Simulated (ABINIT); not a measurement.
# SbSI (Pna2_1): changed settings of a GW run in ABINIT, part 2 of 2

A base run on SbSI (Pna2_1), then changed inputs.

ABINIT 10.8.3; LDA and many-body steps on it, plane waves. Known limits of the many-body steps: not at the basis limit; exchange with frozen shells missing; no spin-orbit coupling; coarse k mesh.

So far. Step 4 (Broadening of the poles): Against G0W0 in ABINIT (1×1×2 mesh, 167 bands, screening to 76.2 eV, Godby-Needs plasmon pole), the gap moves by +0.000 eV. Step 5 (No symmetry in the self-energy): Against G0W0 in ABINIT (1×1×2 mesh, 167 bands, screening to 76.2 eV, Godby-Needs plasmon pole), the gap moves by +0.000 eV.

## 6. Fewer bands in the self-energy

Level of this step: G0W0 on LDA, plane waves, norm-conserving pseudopotentials (ABINIT).

run.abi reads:

```
acell 3*1.0 Angstrom
rprim 
  9.150549000000 0.000000000000 0.000000000000
  0.000000000000 10.702902000000 0.000000000000
  0.000000000000 0.000000000000 4.143220000000
ntypat 3
znucl 51 16 53
natom 12
typat 1 1 1 1 2 2 2 2 3 3 3 3
xred 
  0.604376000000 0.377816000000 0.281016000000
  0.395624000000 0.622184000000 0.781016000000
  0.895624000000 0.877816000000 0.781016000000
  0.104376000000 0.122184000000 0.281016000000
  0.350023000000 0.459803000000 0.267326000000
  0.649977000000 0.540197000000 0.767326000000
  0.149977000000 0.959803000000 0.767326000000
  0.850023000000 0.040197000000 0.267326000000
  0.009848000000 0.682230000000 0.260958000000
  0.990152000000 0.317770000000 0.760958000000
  0.490152000000 0.182230000000 0.760958000000
  0.509848000000 0.817770000000 0.260958000000
pp_dirpath "pseudos"
pseudos "Sb.upf, S.upf, I.upf"
ecut 36
ngkpt 1 1 2
nshiftk 1
shiftk 0 0 0
kptopt 1
chksymbreak 0
istwfk *1
occopt 1
irdwfk 1
optdriver 4
nband 76
gwcalctyp 0
ecutsigx 36
symsigma 1
nkptgw 1
kptgw 
  0.0000000000 0.0000000000 0.0000000000
bdgw 
  55 58
ecuteps 2.8
irdscr 1
ppmodel 1
indata_prefix "in"
outdata_prefix "out"
tmpdata_prefix "tmp"
```

Run with:

```
OMP_NUM_THREADS=1 mpirun -n 4 abinit run.abi > log
```

The program printed:

```text
.Version 10.8.3 of ABINIT. v10.8.2 released Aug 2026.

 Symmetries : space group Pn a 2_1 (# 33); Bravais oP (primitive ortho.)
[... echo of the input left out ...]
== DATASET  1 ==================================================================
-   mpi_nproc: 4, omp_nthreads: 1 (-1 if OMP is not activated)

--- !DatasetInfo
iteration_state: {dtset: 1, }
dimensions: {natom: 12, nkpt: 2, mband: 76, nsppol: 1, nspinor: 1, nspden: 1, mpw: 28301, }
cutoff_energies: {ecut:  36.0, pawecutdg:  -1.0, }
electrons: {nelect:   1.12000000E+02, charge:   0.00000000E+00, occopt:   1.00000000E+00, tsmear:   1.00000000E-02, }

 SIGMA: Calculation of the GW corrections

 Based on a program developped by R.W. Godby, V. Olevano, G. Onida, and L. Reining.
 Incorporated in ABINIT by V. Olevano, G.-M. Rignanese, and M. Torrent.
.Using double precision arithmetic ; gwpc =  8

[... cell and pseudopotentials left out ...]
--------------------------------------------------------------------------------

 ==== K-mesh for the wavefunctions ====
 Number of points in the irreducible wedge :     2
[... list of points left out ...]
 Together with  4 symmetry operations and time-reversal symmetry
 yields     2 points in the full Brillouin Zone.

 ==== Q-mesh for screening function ====
 Number of points in the irreducible wedge :     2
[... list of points left out ...]
 Together with  4 symmetry operations and time-reversal symmetry
 yields     2 points in the full Brillouin Zone.

 vcoul_init : cutoff-mode = AUXILIARY_FUNCTION
 q-points for optical limit:   1
     1)      0.000010    0.000020    0.000030
 setmesh: FFT mesh size selected  =   100x  120x   48
          total number of points  =       576000

 Number of electrons calculated from density =  112.0000; Expected =  112.0000
[...]
number of k-points in IBZ                           2
 number of q-points in IBZ                           2
 number of symmetry operations                       4
 number of k-points in BZ                            2
 number of q-points in BZ                            2
 number of frequencies for dSigma/dE                 9
 frequency step for dSigma/dE [eV]                0.25
 number of omega for Sigma on real axis              0
 max omega for Sigma on real axis  [eV]           0.00
 zcut for avoiding poles [eV]                     0.10

 EPSILON^-1 parameters (SCR file):
 dimension of the eps^-1 matrix on file            615
 dimension of the eps^-1 matrix used               615
 number of plane-waves for wavefunctions         28301
 number of bands                                   167
 number of q-points in IBZ                           2
 number of frequencies                               2
 number of real frequencies                          1
 number of imag frequencies                          1

 matrix elements of self-energy operator (all in [eV])

 Perturbative Calculation

--- !SelfEnergy_ee
iteration_state: {dtset: 1, }
kpoint     : [   0.000,    0.000,    0.000, ]
spin       : 1
KS_gap     :    1.971
QP_gap     :    2.656
Delta_QP_KS:    0.685
data: !SigmaeeData |
     Band     E0 <VxcDFT>   SigX SigC(E0)      Z dSigC/dE  Sig(E)    E-E0       E
       55   1.783 -11.794 -14.944   3.901   0.774  -0.292 -11.213   0.581   2.365
       56   1.954 -12.195 -15.121   3.863   0.772  -0.295 -11.472   0.723   2.677
       57   3.925 -11.184  -7.578  -1.828   0.792  -0.263  -9.776   1.408   5.333
       58   3.953 -11.039  -7.632  -1.678   0.795  -0.258  -9.665   1.374   5.328

== END DATASET(S) ==============================================================
================================================================================

 -outvars: echo values of variables after computation  --------
           etotal      0.0000000000E+00
            nband          76
             nkpt           2
          spgroup          33
 [... the other variables as echoed above ...]

 Calculation completed.
```

Wall time 10 s (4 MPI ranks of Arm Neoverse V1, shared host); peak memory 1.6 GiB.

This step gave:

| Property | Result |
| --- | --- |
| G0W0 gap on the points computed | 2.651 eV |
| starting gap on the mesh | 1.971 eV |
| k of the valence top | 0, 0, 0 |
| k of the conduction bottom | 0, 0, 0 |
| Z at the valence top | 0.772 |
| Z at the conduction bottom | 0.795 |
| least direct G0W0 gap on the computed points | 2.651 eV |

## 7. Exchange cutoff

run.abi: that of step 6 with these lines changed.

```diff
@@ -34,5 +34,5 @@
 optdriver 4
-nband 76
+nband 167
 gwcalctyp 0
-ecutsigx 36
+ecutsigx 10.8
 symsigma 1
```

The program printed:

```text
.Version 10.8.3 of ABINIT. v10.8.2 released Aug 2026.

 Symmetries : space group Pn a 2_1 (# 33); Bravais oP (primitive ortho.)
[... echo of the input left out ...]
== DATASET  1 ==================================================================
-   mpi_nproc: 4, omp_nthreads: 1 (-1 if OMP is not activated)

--- !DatasetInfo
iteration_state: {dtset: 1, }
dimensions: {natom: 12, nkpt: 2, mband: 167, nsppol: 1, nspinor: 1, nspden: 1, mpw: 28301, }
cutoff_energies: {ecut:  36.0, pawecutdg:  -1.0, }
electrons: {nelect:   1.12000000E+02, charge:   0.00000000E+00, occopt:   1.00000000E+00, tsmear:   1.00000000E-02, }

 SIGMA: Calculation of the GW corrections

 Based on a program developped by R.W. Godby, V. Olevano, G. Onida, and L. Reining.
 Incorporated in ABINIT by V. Olevano, G.-M. Rignanese, and M. Torrent.
.Using double precision arithmetic ; gwpc =  8

[... cell and pseudopotentials left out ...]
--------------------------------------------------------------------------------

 ==== K-mesh for the wavefunctions ====
 Number of points in the irreducible wedge :     2
[... list of points left out ...]
 Together with  4 symmetry operations and time-reversal symmetry
 yields     2 points in the full Brillouin Zone.

 ==== Q-mesh for screening function ====
 Number of points in the irreducible wedge :     2
[... list of points left out ...]
 Together with  4 symmetry operations and time-reversal symmetry
 yields     2 points in the full Brillouin Zone.

 vcoul_init : cutoff-mode = AUXILIARY_FUNCTION
 q-points for optical limit:   1
     1)      0.000010    0.000020    0.000030
 setmesh: FFT mesh size selected  =    80x   90x   36
          total number of points  =       259200

 Number of electrons calculated from density =  112.0000; Expected =  112.0000
[...]
number of k-points in IBZ                           2
 number of q-points in IBZ                           2
 number of symmetry operations                       4
 number of k-points in BZ                            2
 number of q-points in BZ                            2
 number of frequencies for dSigma/dE                 9
 frequency step for dSigma/dE [eV]                0.25
 number of omega for Sigma on real axis              0
 max omega for Sigma on real axis  [eV]           0.00
 zcut for avoiding poles [eV]                     0.10

 EPSILON^-1 parameters (SCR file):
 dimension of the eps^-1 matrix on file            615
 dimension of the eps^-1 matrix used               615
 number of plane-waves for wavefunctions         28301
 number of bands                                   167
 number of q-points in IBZ                           2
 number of frequencies                               2
 number of real frequencies                          1
 number of imag frequencies                          1

 matrix elements of self-energy operator (all in [eV])

 Perturbative Calculation

--- !SelfEnergy_ee
iteration_state: {dtset: 1, }
kpoint     : [   0.000,    0.000,    0.000, ]
spin       : 1
KS_gap     :    1.971
QP_gap     :    2.645
Delta_QP_KS:    0.674
data: !SigmaeeData |
     Band     E0 <VxcDFT>   SigX SigC(E0)      Z dSigC/dE  Sig(E)    E-E0       E
       55   1.783 -11.794 -14.938   2.996   0.757  -0.321 -11.906  -0.112   1.672
       56   1.954 -12.195 -15.114   2.905   0.754  -0.326 -12.205  -0.010   1.944
       57   3.925 -11.184  -7.562  -2.761   0.772  -0.296 -10.520   0.664   4.589
       58   3.953 -11.039  -7.620  -2.584   0.775  -0.290 -10.392   0.647   4.600

== END DATASET(S) ==============================================================
================================================================================

 -outvars: echo values of variables after computation  --------
           etotal      0.0000000000E+00
            nband         167
             nkpt           2
          spgroup          33
 [... the other variables as echoed above ...]

 Calculation completed.
```

Elapsed: 13 s, on 4 MPI ranks; peak memory 1.7 GiB.

Numbers from this step:

```yaml
g0w0_gap_on_the_points_computed: 2.645 eV
starting_gap_on_the_mesh: 1.971 eV
k_of_the_valence_top: 0, 0, 0
k_of_the_conduction_bottom: 0, 0, 0
z_at_the_valence_top: 0.754
z_at_the_conduction_bottom: 0.772
least_direct_g0w0_gap_on_the_computed_points: 2.645 eV
```

## 8. Another k mesh than the file's

run.abi: that of step 7 with these lines changed.

```diff
@@ -25,3 +25,3 @@
 ecut 36
-ngkpt 1 1 2
+ngkpt 2 2 3
 nshiftk 1
@@ -36,3 +36,3 @@
 gwcalctyp 0
-ecutsigx 10.8
+ecutsigx 36
 symsigma 1
```

The program printed:

```text
.Version 10.8.3 of ABINIT. v10.8.2 released Aug 2026.

 Symmetries : space group Pn a 2_1 (# 33); Bravais oP (primitive ortho.)
================================================================================
 Values of the parameters that define the memory need of the present run
     intxc =       0    ionmov =       0      iscf =       7    lmnmax =       6
     lnmax =       6     mgfft =     120  mpssoang =       3    mqgrid =    5463
     natom =      12  nloc_mem =       1    nspden =       1   nspinor =       1
    nsppol =       1      nsym =       4    n1xccc =    2501    ntypat =       3
    occopt =       1   xclevel =       1
-    mband =         167        mffmem =           1         mkmem =           2
       mpw =       28318          nfft =      518400          nkpt =           8
================================================================================
  Rough estimation (10% accuracy) of disk space for files :
================================================================================

--------------------------------------------------------------------------------
------------- Echo of variables that govern the present computation ------------
--------------------------------------------------------------------------------
 -outvars: echo values of preprocessed input variables --------
            acell      1.8897261259E+00  1.8897261259E+00  1.8897261259E+00 Bohr

             bdgw          55      58
      chksymbreak           0
             ecut      3.60000000E+01 Hartree
          ecuteps      2.80000000E+00 Hartree
         ecutsigx      3.60000000E+01 Hartree
          ecutwfn      3.60000000E+01 Hartree
-          fftalg         312
           irdscr           1
           irdwfk           1

              ixc       -1012
[...]
Unit cell volume ucvol=  2.7383143E+03 bohr^3
 Angles (23,13,12)=  9.00000000E+01  9.00000000E+01  9.00000000E+01 degrees

--- Pseudopotential description ------------------------------------------------
- Sb Generated using ONCVPSP code by D. R. Hamann
- 51.00000  15.00000  180309                  znucl, zion, pspdat
12 -1012 2 -1 1416                            pspcod,pspxc,lmax,lloc,mmax
     nproj     2     2     2
  pspatm : epsatm=   26.56042106
         --- l  ekb(1:nproj) -->
[...]
pspatm: atomic psp has been read  and splines computed

- S Generated using ONCVPSP code by D. R. Hamann
- 16.00000   6.00000  180309                  znucl, zion, pspdat
12 -1012 2 -1 1132                            pspcod,pspxc,lmax,lloc,mmax
     nproj     2     2     2
  pspatm : epsatm=    8.64647033
         --- l  ekb(1:nproj) -->
[...]
pspatm: atomic psp has been read  and splines computed

- I Generated using ONCVPSP code by D. R. Hamann
- 53.00000   7.00000  180309                  znucl, zion, pspdat
12 -1012 2 -1 1182                            pspcod,pspxc,lmax,lloc,mmax
     nproj     2     2     2
  pspatm : epsatm=   17.18700033
         --- l  ekb(1:nproj) -->
[...]
1    4.111818    0.765559
             2    4.094654    0.714134
 pspatm: atomic psp has been read  and splines computed

   2.34724635E+04                                ecore*ucvol(ha*bohr**3)
--------------------------------------------------------------------------------

--- !ERROR
message: |
    Cannot continue, basic dimensions/parameters reported in the header do not agree with input file.
    Check consistency between the content of the WFK external file and the input file.

--- !ERROR
message: |
    Cannot continue, basic dimensions/parameters reported in the header do not agree with input file.
    Check consistency between the content of the WFK external file and the input file.

--- from the log ---
Cannot continue, basic dimensions/parameters reported in the header do not agree with input file.
    Check consistency between the content of the WFK external file and the input file.
```

Wall time 4.3 s (4 MPI ranks); peak memory 0.2 GiB.

The run stopped with an error after 4.3 s.

The program's words: Cannot continue, basic dimensions/parameters reported in the header do not agree with input file. Check consistency between the content of the WFK external file and the input file.

The fault put into this input: another k mesh than the file's.

## 9. More bands than the file holds

run.abi: that of step 8 with these lines changed.

```diff
@@ -25,3 +25,3 @@
 ecut 36
-ngkpt 2 2 3
+ngkpt 1 1 2
 nshiftk 1
@@ -34,3 +34,3 @@
 optdriver 4
-nband 167
+nband 501
 gwcalctyp 0
```

The program printed:

```text
.Version 10.8.3 of ABINIT. v10.8.2 released Aug 2026.

 Symmetries : space group Pn a 2_1 (# 33); Bravais oP (primitive ortho.)
================================================================================
 Values of the parameters that define the memory need of the present run
     intxc =       0    ionmov =       0      iscf =       7    lmnmax =       6
     lnmax =       6     mgfft =     120  mpssoang =       3    mqgrid =    5463
     natom =      12  nloc_mem =       1    nspden =       1   nspinor =       1
    nsppol =       1      nsym =       4    n1xccc =    2501    ntypat =       3
    occopt =       1   xclevel =       1
-    mband =         501        mffmem =           1         mkmem =           1
       mpw =       28301          nfft =      518400          nkpt =           2
================================================================================
  Rough estimation (10% accuracy) of disk space for files :
================================================================================

--------------------------------------------------------------------------------
------------- Echo of variables that govern the present computation ------------
--------------------------------------------------------------------------------
 -outvars: echo values of preprocessed input variables --------
            acell      1.8897261259E+00  1.8897261259E+00  1.8897261259E+00 Bohr

             bdgw          55      58
      chksymbreak           0
             ecut      3.60000000E+01 Hartree
          ecuteps      2.80000000E+00 Hartree
         ecutsigx      3.60000000E+01 Hartree
          ecutwfn      3.60000000E+01 Hartree
-          fftalg         312
           irdscr           1
           irdwfk           1

              ixc       -1012
[...]
R(1)= 17.2920315  0.0000000  0.0000000  G(1)=  0.0578301  0.0000000  0.0000000
 R(2)=  0.0000000 20.2255535  0.0000000  G(2)=  0.0000000  0.0494424  0.0000000
 R(3)=  0.0000000  0.0000000  7.8295511  G(3)=  0.0000000  0.0000000  0.1277212
 Unit cell volume ucvol=  2.7383143E+03 bohr^3
 Angles (23,13,12)=  9.00000000E+01  9.00000000E+01  9.00000000E+01 degrees

--- Pseudopotential description ------------------------------------------------
- Sb Generated using ONCVPSP code by D. R. Hamann
- 51.00000  15.00000  180309                  znucl, zion, pspdat
12 -1012 2 -1 1416                            pspcod,pspxc,lmax,lloc,mmax
     nproj     2     2     2
  pspatm : epsatm=   26.56042106
         --- l  ekb(1:nproj) -->
[...]
pspatm: atomic psp has been read  and splines computed

- S Generated using ONCVPSP code by D. R. Hamann
- 16.00000   6.00000  180309                  znucl, zion, pspdat
12 -1012 2 -1 1132                            pspcod,pspxc,lmax,lloc,mmax
     nproj     2     2     2
  pspatm : epsatm=    8.64647033
         --- l  ekb(1:nproj) -->
[...]
pspatm: atomic psp has been read  and splines computed

- I Generated using ONCVPSP code by D. R. Hamann
- 53.00000   7.00000  180309                  znucl, zion, pspdat
12 -1012 2 -1 1182                            pspcod,pspxc,lmax,lloc,mmax
     nproj     2     2     2
  pspatm : epsatm=   17.18700033
         --- l  ekb(1:nproj) -->
[...]
1    4.111818    0.765559
             2    4.094654    0.714134
 pspatm: atomic psp has been read  and splines computed

   2.34724635E+04                                ecore*ucvol(ha*bohr**3)
--------------------------------------------------------------------------------

--- !ERROR
message: |
    Number of bands stored WFK file is less than required.
    WFK mband: 183, self-energy nband: 501

--- !ERROR
message: |
    Number of bands stored WFK file is less than required.
    WFK mband: 183, self-energy nband: 501

--- from the log ---
Number of bands stored WFK file is less than required.
    WFK mband: 183, self-energy nband: 501
```

The job ended after 4.4 s (4 MPI ranks; peak memory 0.2 GiB).

The run stopped with an error after 4.4 s.

The program's words: Number of bands stored WFK file is less than required. WFK mband: 183, self-energy nband: 501

The fault put into this input: more bands than the file holds.

## 10. Side by side

Times are wall times on 4 MPI ranks of Arm Neoverse V1, shared host, good to a factor of about two. A run's time includes the screening step that it read.

```csv
run,mesh,bands,screening cutoff (eV),DFT gap (eV),gap on the mesh (eV),direct (eV),ε∞ used,time
base,1×1×2,167,76.2,1.971,2.639,2.639,10.15,3 min
broadening of the poles,1×1×2,167,76.2,1.971,2.639,2.639,10.15,3 min
no symmetry in the self-energy,1×1×2,167,76.2,1.971,2.639,2.639,10.15,3 min
fewer bands in the self-energy,1×1×2,76,76.2,1.971,2.651,2.651,10.15,3 min
exchange cutoff,1×1×2,167,76.2,1.971,2.645,2.645,10.15,3 min
```

## 11. Results

```yaml
base: 2.639 eV
broadening_of_the_poles: 2.639 eV
no_symmetry_in_the_self_energy: 2.639 eV
fewer_bands_in_the_self_energy: 2.651 eV
exchange_cutoff: 2.645 eV
known_limits: not at the basis limit; exchange with frozen shells missing; no spin-orbit coupling; coarse k mesh
```

Broadening of the poles: no change against base (keys changed: zcut). No symmetry in the self-energy: no change against base (keys changed: symsigma). Fewer bands in the self-energy: +0.012 eV against base (keys changed: nband). Exchange cutoff: +0.006 eV against base (keys changed: ecutsigx). Bands and cutoff are finite, so the gap is not at the basis limit. The miss can reach some tenths of an eV and take either sign; the mesh is an error of its own. In the G0W0 runs levels were corrected at 1 k point alone, so a gap called «on the mesh» is the least over those, and an edge elsewhere would be missed. The 1×1×2 mesh is coarse for this cell, which bears on the long-range parts of exchange and screening. The norm-conserving file of at least one element keeps a d shell over frozen s and p shells of the same row. Exchange with those shells is missing from the self-energy, an error of 0.3 to 0.9 eV in cases checked, whose sign depends on which edge lies on those atoms. The many-body steps are scalar-relativistic: spin-orbit coupling is not in them.

[Paths, hosts, dates, memory and timing lines, banners, echoed tables and standing remarks are left out of the program output.]

[Logs are printed without paths, hosts, clocks, repeated set-up lines and the standing remarks that a program may print on its own settings, such as how far it seeks lower states.]

[Runs of the session that timed out or met a known fault of the program may be left out.]

[Hosts, paths, dates, database ids (printed as entryN), source tags and the programs' standing remarks are cut or masked in the printed files.]

[G0W0 gaps are taken among the corrected bands and points alone; a level outside them can change the order at an edge.]

[Where the unnamed code stands beside ABINIT at settings called matched, ABINIT's density can come from a denser mesh and the files from another edition; pairs whose starting gaps differed by over 0.03 eV were left out, so agreement reads better than it is.]
